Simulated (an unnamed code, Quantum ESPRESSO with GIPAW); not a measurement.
# 11B and 7Li NMR of LiBH4, calculated

The task is to compute the NMR parameters of LiBH4 site by site.

Main program and level: Quantum ESPRESSO with GIPAW 8.0dev (patched build); DFT, PBEsol, plane-wave PAW (pslibrary 1.0.0 recipes), scalar-relativistic, GIPAW; a patched development version of the program.

## Step 1: Set-up

It takes space group Ama2 (No. 40, orthorhombic). The conventional cell has a = 6.449 Å, b = 5.307 Å, c = 5.292 Å, α = 90.00°, β = 90.00°, γ = 90.00°. B has 4 H at 1.22 to 1.23 Å and 4 Li at 2.43 to 2.52 Å nearest. Nearest to Li lie 8 H at 1.99 to 2.17 Å and 4 B at 2.43 to 2.52 Å. Nearest to H lie 1 B at 1.22 Å and 4 H at 1.87 to 2.03 Å and 2 Li at 2.07 Å. Nearest to H lie 1 B at 1.23 Å and 2 H at 1.98 to 2.02 Å and 1 Li at 1.99 Å. Nearest to H lie 1 B at 1.22 Å and 4 H at 1.87 to 2.02 Å and 2 Li at 2.00 Å. Farther neighbours are not listed.

As a file:

```cif
data_structure
_symmetry_space_group_name_H-M 'Ama2'
_symmetry_Int_Tables_number 40
_cell_length_a 6.4494
_cell_length_b 5.3070
_cell_length_c 5.2919
_cell_angle_alpha 90.000
_cell_angle_beta 90.000
_cell_angle_gamma 90.000
_cell_volume 181.13
loop_
_atom_site_label
_atom_site_type_symbol
_atom_site_symmetry_multiplicity
_atom_site_Wyckoff_symbol
_atom_site_fract_x
_atom_site_fract_y
_atom_site_fract_z
_atom_site_occupancy
B1 B 4 b 0.75000 0.76552 0.25048 1
Li1 Li 4 a 0.50000 0.00000 0.00000 1
H1 H 4 b 0.75000 0.99473 0.24530 1
H2 H 8 c 0.59611 0.17491 0.64761 1
H3 H 4 b 0.75000 0.72115 0.47574 1
```

The cell is an entry of the Crystallography Open Database; it need not be the form that is stable at ambient conditions.

This structure had its hydrogen atoms relaxed beforehand (DFT, PBEsol-D3(BJ), plane-wave PAW, default files (PAW set soft_2), scalar-relativistic, the unnamed code), starting from the database entry, since shieldings follow bond lengths closely.

## Step 2: The SCF step

First the ground state. The response equations take the occupied wavefunctions as exact, so conv_thr is set much tighter than for an energy. No empty states are asked for: the response is solved without them. The mesh has a spacing of 0.34 Å⁻¹ at most. The PAW files were made with ld1.x from the pslibrary 1.0.0 recipes, with GIPAW reconstruction switched on.

scf.in reads:

```
&control
  calculation = 'scf'
  prefix = 'x'
  outdir = './tmp/'
  pseudo_dir = './'
/
&system
  ibrav = 0
  nat = 12
  ntyp = 3
  ecutwfc = 55
  ecutrho = 330
  nbnd = 10
/
&electrons
  conv_thr = 1.0d-10
  mixing_beta = 0.7
  electron_maxstep = 100
/
ATOMIC_SPECIES
  B 10.810 B.pbesol-n-kjpaw_psl.1.0.0-gipaw.UPF
  Li 6.940 Li.pbesol-sl-kjpaw_psl.1.0.0-gipaw.UPF
  H 1.008 H.pbesol-kjpaw_psl.1.0.0-gipaw.UPF
CELL_PARAMETERS angstrom
  6.44940000 0.00000000 0.00000000
  0.00000000 2.65350000 2.64595000
  0.00000000 -2.65350000 2.64595000
ATOMIC_POSITIONS crystal
  B 0.75000000 0.01600000 0.48496000
  B 0.25000000 0.48496000 0.01600000
  Li 0.50000000 0.00000000 0.00000000
  Li 0.00000000 0.00000000 0.00000000
  H 0.75000000 0.24003021 0.25056847
  H 0.25000000 0.25056847 0.24003021
  H 0.59611178 0.82252181 0.47269383
  H 0.40388822 0.47269383 0.82252181
  H 0.90388822 0.82252181 0.47269383
  H 0.09611178 0.47269383 0.82252181
  H 0.75000000 0.19689125 0.75459599
  H 0.25000000 0.75459599 0.19689125
K_POINTS automatic
  3 5 5 0 0 0
```

On the command line:

```sh
> mpirun -np 4 pw.x -nk 4 -in scf.in > scf.out
```

The program printed:

```text
using ibrav=0 with symmetry is DISCOURAGED, use correct ibrav instead

     bravais-lattice index     =            0
     lattice parameter (alat)  =      12.1876  a.u.
     unit-cell volume          =     611.1483 (a.u.)^3
     number of atoms/cell      =           12
     number of atomic types    =            3
     number of electrons       =        20.00
     number of Kohn-Sham states=           10
     kinetic-energy cutoff     =      55.0000  Ry
     charge density cutoff     =     330.0000  Ry
     scf convergence threshold =      1.0E-10
     mixing beta               =       0.7000
     number of iterations used =            8  plain     mixing
     Exchange-correlation= SLA-PW-PSX-PSC
                           (   1   4  10   8   0   0   0)
[...]
B                 3.00    10.81000     B ( 1.00)
     Li                3.00     6.94000     Li( 1.00)
     H                 1.00     1.00800     H ( 1.00)

      4 Sym. Ops. (no inversion) found ( 2 have fractional translation)
[...]
number of k points=    18
[...]
Dense  grid:    61835 G-vectors     FFT dimensions: (  72,  45,  45)

     Smooth grid:    33725 G-vectors     FFT dimensions: (  60,  36,  36)

     Check: negative core charge=   -0.000001

     Initial potential from superposition of free atoms

     starting charge      19.9897, renormalised to      20.0000
     Starting wfcs are   26 randomized atomic wfcs

     Self-consistent Calculation

     iteration #  1     ecut=    55.00 Ry     beta= 0.70
     Davidson diagonalization with overlap
     ethr =  1.00E-02,  avg # of iterations =  2.0

     total energy              =     -61.45527543 Ry
     estimated scf accuracy    <       1.01031401 Ry

     iteration #  2     ecut=    55.00 Ry     beta= 0.70
     Davidson diagonalization with overlap
     ethr =  5.05E-03,  avg # of iterations =  2.0

     total energy              =     -61.67477098 Ry
     estimated scf accuracy    <       0.12905614 Ry

     iteration #  3     ecut=    55.00 Ry     beta= 0.70
     Davidson diagonalization with overlap
     ethr =  6.45E-04,  avg # of iterations =  3.3

     total energy              =     -61.70810522 Ry
     estimated scf accuracy    <       0.00177601 Ry

[...]
total energy              =     -61.71270007 Ry
[...]
iteration # 11     ecut=    55.00 Ry     beta= 0.70
     Davidson diagonalization with overlap
     ethr =  7.07E-12,  avg # of iterations =  2.9

     total energy              =     -61.71270007 Ry
     estimated scf accuracy    <          2.7E-10 Ry

     iteration # 12     ecut=    55.00 Ry     beta= 0.70
     Davidson diagonalization with overlap
     ethr =  1.33E-12,  avg # of iterations =  2.0

     End of self-consistent calculation
     [one-electron energies left out]

!    total energy              =     -61.71270007 Ry
     total all-electron energy =      -138.220266 Ry
     estimated scf accuracy    <          3.9E-11 Ry

     The total energy is the sum of the following terms:
     one-electron contribution =     -22.54922884 Ry
     hartree contribution      =      13.27953329 Ry
     xc contribution           =     -18.51028184 Ry
     ewald contribution        =     -24.16052627 Ry
     one-center paw contrib.   =      -9.77219641 Ry

     convergence has been achieved in  12 iterations
[...]
JOB DONE.
```

The job ended after 8.5 s (4 MPI ranks of Arm Neoverse V1, shared host; peak memory 0.38 GiB).

It converged in 12 cycles to an estimated accuracy of 4e-11 Ry, on 18 irreducible k-points.

## Step 3: Magnetic response

The job finds the current that a weak uniform field induces (applied as a long wave, q_gipaw) and the field that this current makes at each nucleus. On atoms with p or d valence electrons much of the paramagnetic part arises close to the nucleus, where the PAW partial waves rebuild the true states. pawproj makes the reconstruction use the PAW data sets' own projectors.

nmr.in reads:

```
&inputgipaw
  job = 'nmr'
  prefix = 'x'
  tmp_dir = './tmp/'
  restart_mode = 'from_scratch'
  verbosity = 'low'
  q_gipaw = 0.01
  spline_ps = .true.
  conv_threshold = 1.0d-14
  use_nmr_macroscopic_shape = .false.
  pawproj(1) = .true.
  pawproj(2) = .true.
  pawproj(3) = .true.
/
```

On the command line:

```sh
> mpirun -np 4 gipaw.x -in nmr.in > nmr.out
```

The program printed:

```text
[banner, memory and clock lines left out]
[a note of our patched build left out]

     Parallelizing q-star over 1 images

     IMPORTANT: XC functional enforced from input :
     Exchange-correlation= PBESOL
                           (   1   4  10   8   0   0   0)
     Any further DFT definition will be discarded
     Please, verify this is what you really want

     Check: negative core charge=   -0.000001
[...]
projs nearly linearly dependent: l=0  n1,n2= 1, 2  s=  0.99970544
[...]
alpha_pv=     85.9509 eV

     spline_ps is .false., expect some extrapolation errors

     q-space interpolation up to    66.00 Rydberg

     GIPAW job: nmr
     NMR macroscopic correction: no
[...]
Computing the magnetic susceptibility     isolve=0    ethr=  0.1000E-13
     Starting from scratch
     k-point #    1 of    18      pool #  1    cpu time:       0.5
[...]
End of magnetic susceptibility calculation

     f-sum rule (1st term):
           -17.5683          0.0000          0.0000
             0.0000        -17.5821          0.0000
             0.0000          0.0000        -17.5761

     f-sum rule (2nd term):
             0.0411         -0.0000          0.0000
            -0.0000          0.0383         -0.0000
             0.0000          0.0000          0.0324

     f-sum rule (should be   -17.5277):
           -17.5273         -0.0000          0.0000
            -0.0000        -17.5438          0.0000
             0.0000          0.0000        -17.5437

[... susceptibilities left out ...]
     Contributions to the NMR chemical shifts: -------------------------------

     Macroscopic shape contribution in ppm:                    0.00
             0.0000          0.0000          0.0000
             0.0000          0.0000          0.0000
             0.0000          0.0000          0.0000

     Core contribution in ppm:

     Atom  1  B   pos: (  0.750000 -0.192946  0.205525)  core sigma:         164.77
     Atom  2  B   pos: (  0.250000  0.192946  0.205525)  core sigma:         164.77
     Atom  3  Li  pos: (  0.500000  0.000000  0.000000)  core sigma:           0.00
     Atom  4  Li  pos: (  0.000000  0.000000  0.000000)  core sigma:           0.00
     Atom  5  H   pos: (  0.750000 -0.004336  0.201274)  core sigma:           0.00
     Atom  6  H   pos: (  0.250000  0.004336  0.201274)  core sigma:           0.00
     Atom  7  H   pos: (  0.596112  0.143931  0.531379)  core sigma:           0.00
     Atom  8  H   pos: (  0.403888 -0.143931  0.531379)  core sigma:           0.00
     Atom  9  H   pos: (  0.903888  0.143931  0.531379)  core sigma:           0.00
     Atom 10  H   pos: (  0.096112 -0.143931  0.531379)  core sigma:           0.00
     Atom 11  H   pos: (  0.750000 -0.229458  0.390360)  core sigma:           0.00
     Atom 12  H   pos: (  0.250000  0.229458  0.390360)  core sigma:           0.00

     Bare contribution in ppm:

     Atom  1  B   pos: (  0.750000 -0.192946  0.205525)  bare sigma:          -8.35
[...]
Atom  2  B   pos: (  0.250000  0.192946  0.205525)  bare sigma:          -8.35
[...]
Atom  3  Li  pos: (  0.500000  0.000000  0.000000)  bare sigma:          14.44
[...]
Atom  4  Li  pos: (  0.000000  0.000000  0.000000)  bare sigma:          14.44
[...]
Atom  5  H   pos: (  0.750000 -0.004336  0.201274)  bare sigma:          22.07
[...]
Atom  6  H   pos: (  0.250000  0.004336  0.201274)  bare sigma:          22.07
[...]
Atom  7  H   pos: (  0.596112  0.143931  0.531379)  bare sigma:          23.12
[...]
Atom  8  H   pos: (  0.403888 -0.143931  0.531379)  bare sigma:          23.12
[...]
Atom  9  H   pos: (  0.903888  0.143931  0.531379)  bare sigma:          23.12
[...]
Atom 10  H   pos: (  0.096112 -0.143931  0.531379)  bare sigma:          23.12
[...]
Atom 11  H   pos: (  0.750000 -0.229458  0.390360)  bare sigma:          22.17
[...]
Atom 12  H   pos: (  0.250000  0.229458  0.390360)  bare sigma:          22.17
[...]
Diamagnetic contribution in ppm:

     Atom  1  B   pos: (  0.750000 -0.192946  0.205525)  dia sigma:           3.33
[...]
Atom  2  B   pos: (  0.250000  0.192946  0.205525)  dia sigma:           3.33
[...]
Atom  3  Li  pos: (  0.500000  0.000000  0.000000)  dia sigma:          70.37
[...]
Atom  4  Li  pos: (  0.000000  0.000000  0.000000)  dia sigma:          70.37
[...]
Atom  5  H   pos: (  0.750000 -0.004336  0.201274)  dia sigma:           1.06
[...]
Atom  6  H   pos: (  0.250000  0.004336  0.201274)  dia sigma:           1.06
[...]
Atom  7  H   pos: (  0.596112  0.143931  0.531379)  dia sigma:           1.04
[...]
Atom  8  H   pos: (  0.403888 -0.143931  0.531379)  dia sigma:           1.04
[...]
Atom  9  H   pos: (  0.903888  0.143931  0.531379)  dia sigma:           1.04
[...]
Atom  3  Li  pos: (  0.500000  0.000000  0.000000)  para sigma:          -1.77
[...]
Atom  4  Li  pos: (  0.000000  0.000000  0.000000)  para sigma:          -1.77
[...]
Atom  5  H   pos: (  0.750000 -0.004336  0.201274)  para sigma:           0.00
[...]
Atom  6  H   pos: (  0.250000  0.004336  0.201274)  para sigma:           0.00
[...]
Atom  7  H   pos: (  0.596112  0.143931  0.531379)  para sigma:           0.00
[...]
Atom  8  H   pos: (  0.403888 -0.143931  0.531379)  para sigma:           0.00
[...]
Atom  9  H   pos: (  0.903888  0.143931  0.531379)  para sigma:           0.00
[...]
Atom 10  H   pos: (  0.096112 -0.143931  0.531379)  para sigma:           0.00
[...]
Atom 11  H   pos: (  0.750000 -0.229458  0.390360)  para sigma:           0.00
[...]
Atom 12  H   pos: (  0.250000  0.229458  0.390360)  para sigma:           0.00
[...]
Paramagnetic US occ-occ contribution in ppm:

     Atom  1  B   pos: (  0.750000 -0.192946  0.205525)  para_oo sigma:          -0.02
[...]
Atom  2  B   pos: (  0.250000  0.192946  0.205525)  para_oo sigma:          -0.02
[...]
Atom  3  Li  pos: (  0.500000  0.000000  0.000000)  para_oo sigma:           0.00
[...]
Atom  4  Li  pos: (  0.000000  0.000000  0.000000)  para_oo sigma:           0.00
[...]
Atom  5  H   pos: (  0.750000 -0.004336  0.201274)  para_oo sigma:           0.00
[...]
Atom  6  H   pos: (  0.250000  0.004336  0.201274)  para_oo sigma:           0.00
[...]
Atom  7  H   pos: (  0.596112  0.143931  0.531379)  para_oo sigma:           0.00
[...]
Atom  8  H   pos: (  0.403888 -0.143931  0.531379)  para_oo sigma:           0.00
[...]
Atom  9  H   pos: (  0.903888  0.143931  0.531379)  para_oo sigma:           0.00
[...]
Atom 10  H   pos: (  0.096112 -0.143931  0.531379)  para_oo sigma:           0.00
[...]
Atom 11  H   pos: (  0.750000 -0.229458  0.390360)  para_oo sigma:           0.00
[...]
Atom 12  H   pos: (  0.250000  0.229458  0.390360)  para_oo sigma:           0.00
[...]
Paramagnetic US L_R Q_R contribution in ppm:

     Atom  1  B   pos: (  0.750000 -0.192946  0.205525)  para_lq sigma:          -2.84
[...]
Atom  2  B   pos: (  0.250000  0.192946  0.205525)  para_lq sigma:          -2.84
[...]
Atom  3  Li  pos: (  0.500000  0.000000  0.000000)  para_lq sigma:          -0.11
[...]
Atom  4  Li  pos: (  0.000000  0.000000  0.000000)  para_lq sigma:          -0.11
[...]
Atom  5  H   pos: (  0.750000 -0.004336  0.201274)  para_lq sigma:           0.00
[...]
Atom  6  H   pos: (  0.250000  0.004336  0.201274)  para_lq sigma:           0.00
[...]
Atom  7  H   pos: (  0.596112  0.143931  0.531379)  para_lq sigma:           0.00
[...]
Atom  8  H   pos: (  0.403888 -0.143931  0.531379)  para_lq sigma:           0.00
[...]
Atom  9  H   pos: (  0.903888  0.143931  0.531379)  para_lq sigma:           0.00
[...]
Atom 10  H   pos: (  0.096112 -0.143931  0.531379)  para_lq sigma:           0.00
[...]
Atom 11  H   pos: (  0.750000 -0.229458  0.390360)  para_lq sigma:           0.00
[...]
Atom 12  H   pos: (  0.250000  0.229458  0.390360)  para_lq sigma:           0.00
[...]
Total NMR chemical shifts in ppm: ---------------------------------------
     (adopting the Simpson convention for anisotropy and asymmetry)-----------

     Atom  1  B   pos: (  0.750000 -0.192946  0.205525)  Total sigma:         134.93
           129.7674          0.0000         -0.0000
            -0.0000        136.1993          3.7231
             0.0000          5.5830        138.8340

     B       1    anisotropy:     11.13    eta:    0.3927
[...]
Atom  2  B   pos: (  0.250000  0.192946  0.205525)  Total sigma:         134.93
[... its tensor is left out ...]
     Atom  3  Li  pos: (  0.500000  0.000000  0.000000)  Total sigma:          82.93
            83.6920          0.1708          0.0000
             0.6241         83.1401          0.0000
            -0.0000          0.0000         81.9542

     Li      3    anisotropy:     -1.46    eta:    0.9930
[...]
Atom  4  Li  pos: (  0.000000  0.000000  0.000000)  Total sigma:          82.93
[... its tensor is left out ...]
     Atom  5  H   pos: (  0.750000 -0.004336  0.201274)  Total sigma:          23.13
            21.3674          0.0000         -0.0000
             0.0000         24.8624         -0.4398
            -0.0000          0.2965         23.1559

     H       5    anisotropy:     -2.64    eta:    0.9724
[...]
Atom  6  H   pos: (  0.250000  0.004336  0.201274)  Total sigma:          23.13
[... its tensor is left out ...]
     Atom  7  H   pos: (  0.596112  0.143931  0.531379)  Total sigma:          24.16
            24.6335          0.7886          0.8717
             1.4158         24.0102          0.9435
             1.1306          1.2415         23.8334

     H       7    anisotropy:      3.25    eta:    0.2301
[...]
Atom  8  H   pos: (  0.403888 -0.143931  0.531379)  Total sigma:          24.16
[... its tensor is left out ...]
     Atom  9  H   pos: (  0.903888  0.143931  0.531379)  Total sigma:          24.16
[... its tensor is left out ...]
     Atom 10  H   pos: (  0.096112 -0.143931  0.531379)  Total sigma:          24.16
[... its tensor is left out ...]
     Atom 11  H   pos: (  0.750000 -0.229458  0.390360)  Total sigma:          23.23
            21.3152         -0.0000          0.0000
            -0.0000         22.9444         -0.9109
             0.0000         -2.0893         25.4396

     H      11    anisotropy:      4.37    eta:    0.3181
[...]
Atom 12  H   pos: (  0.250000  0.229458  0.390360)  Total sigma:          23.23
[... its tensor is left out ...]
```

Wall time 1.7 min (4 MPI ranks); peak memory 0.34 GiB; 6.7 min of CPU time.

The f-sum rule is met to 0.016 of 17.5 (0.09 %). Converged shieldings require that this miss be small, but a small miss does not prove them.

From the symmetric part of each tensor, with principal values σ11 ≤ σ22 ≤ σ33: σ_iso is their mean, the span is σ33 − σ11 and the skew 3(σ_iso − σ22)/span. (gipaw.x prints an anisotropy in another convention.)

| site | atom no. | atoms in cell | σ_iso (ppm) | span (ppm) | skew |
| --- | --- | --- | --- | --- | --- |
| B | 1 | 2 | 134.9 | 12.6 | 0.54 |
| Li | 3 | 2 | 82.93 | 1.95 | -0.01 |
| H(1) | 5 | 2 | 23.13 | 3.50 | -0.02 |
| H(2) | 7 | 4 | 24.16 | 3.50 | 0.72 |
| H(3) | 11 | 2 | 23.23 | 4.83 | 0.62 |

The macroscopic shape term is switched off. For a spherical sample the valence susceptibility of this run would add about 6 ppm to every site, a rough estimate, since the susceptibility converges slowly and lacks part of the PAW terms. Differences within the crystal don't depend on it, but shieldings of different compounds can't be compared to better than a few ppm without it.

In this run the largest span is that of B (site symmetry m), with principal values 129.8, 132.7 and 142.4 ppm.

How the isotropic values are made up (ppm). The core part is that of the free atom's core; bare is the current of the smooth valence states; the last two are what the PAW spheres add to the diamagnetic and the paramagnetic current:

| site | core | bare | reconstruction, dia | reconstruction, para |
| --- | --- | --- | --- | --- |
| B | 164.8 | -8.3 | 3.3 | -24.8 |
| Li | 0.0 | 14.4 | 70.4 | -1.9 |
| H(1) | 0.0 | 22.1 | 1.1 | 0.0 |
| H(2) | 0.0 | 23.1 | 1.0 | 0.0 |
| H(3) | 0.0 | 22.2 | 1.1 | 0.0 |

(Continued in part 2 of 2.)

[Banner, clock, file and message-heading lines were taken out of the pw.x and gipaw.x logs.]

[Logs are printed without paths, hosts, clocks, repeated set-up lines and the standing remarks that a program may print on its own settings, such as how far it seeks lower states.]

[Hosts, paths, dates, database ids (printed as entryN), source tags and the programs' standing remarks are cut or masked in the printed files.]

[Where no reference line passes its bar on scatter, no shift is given, so a measured shift of this compound may stand uncompared.]
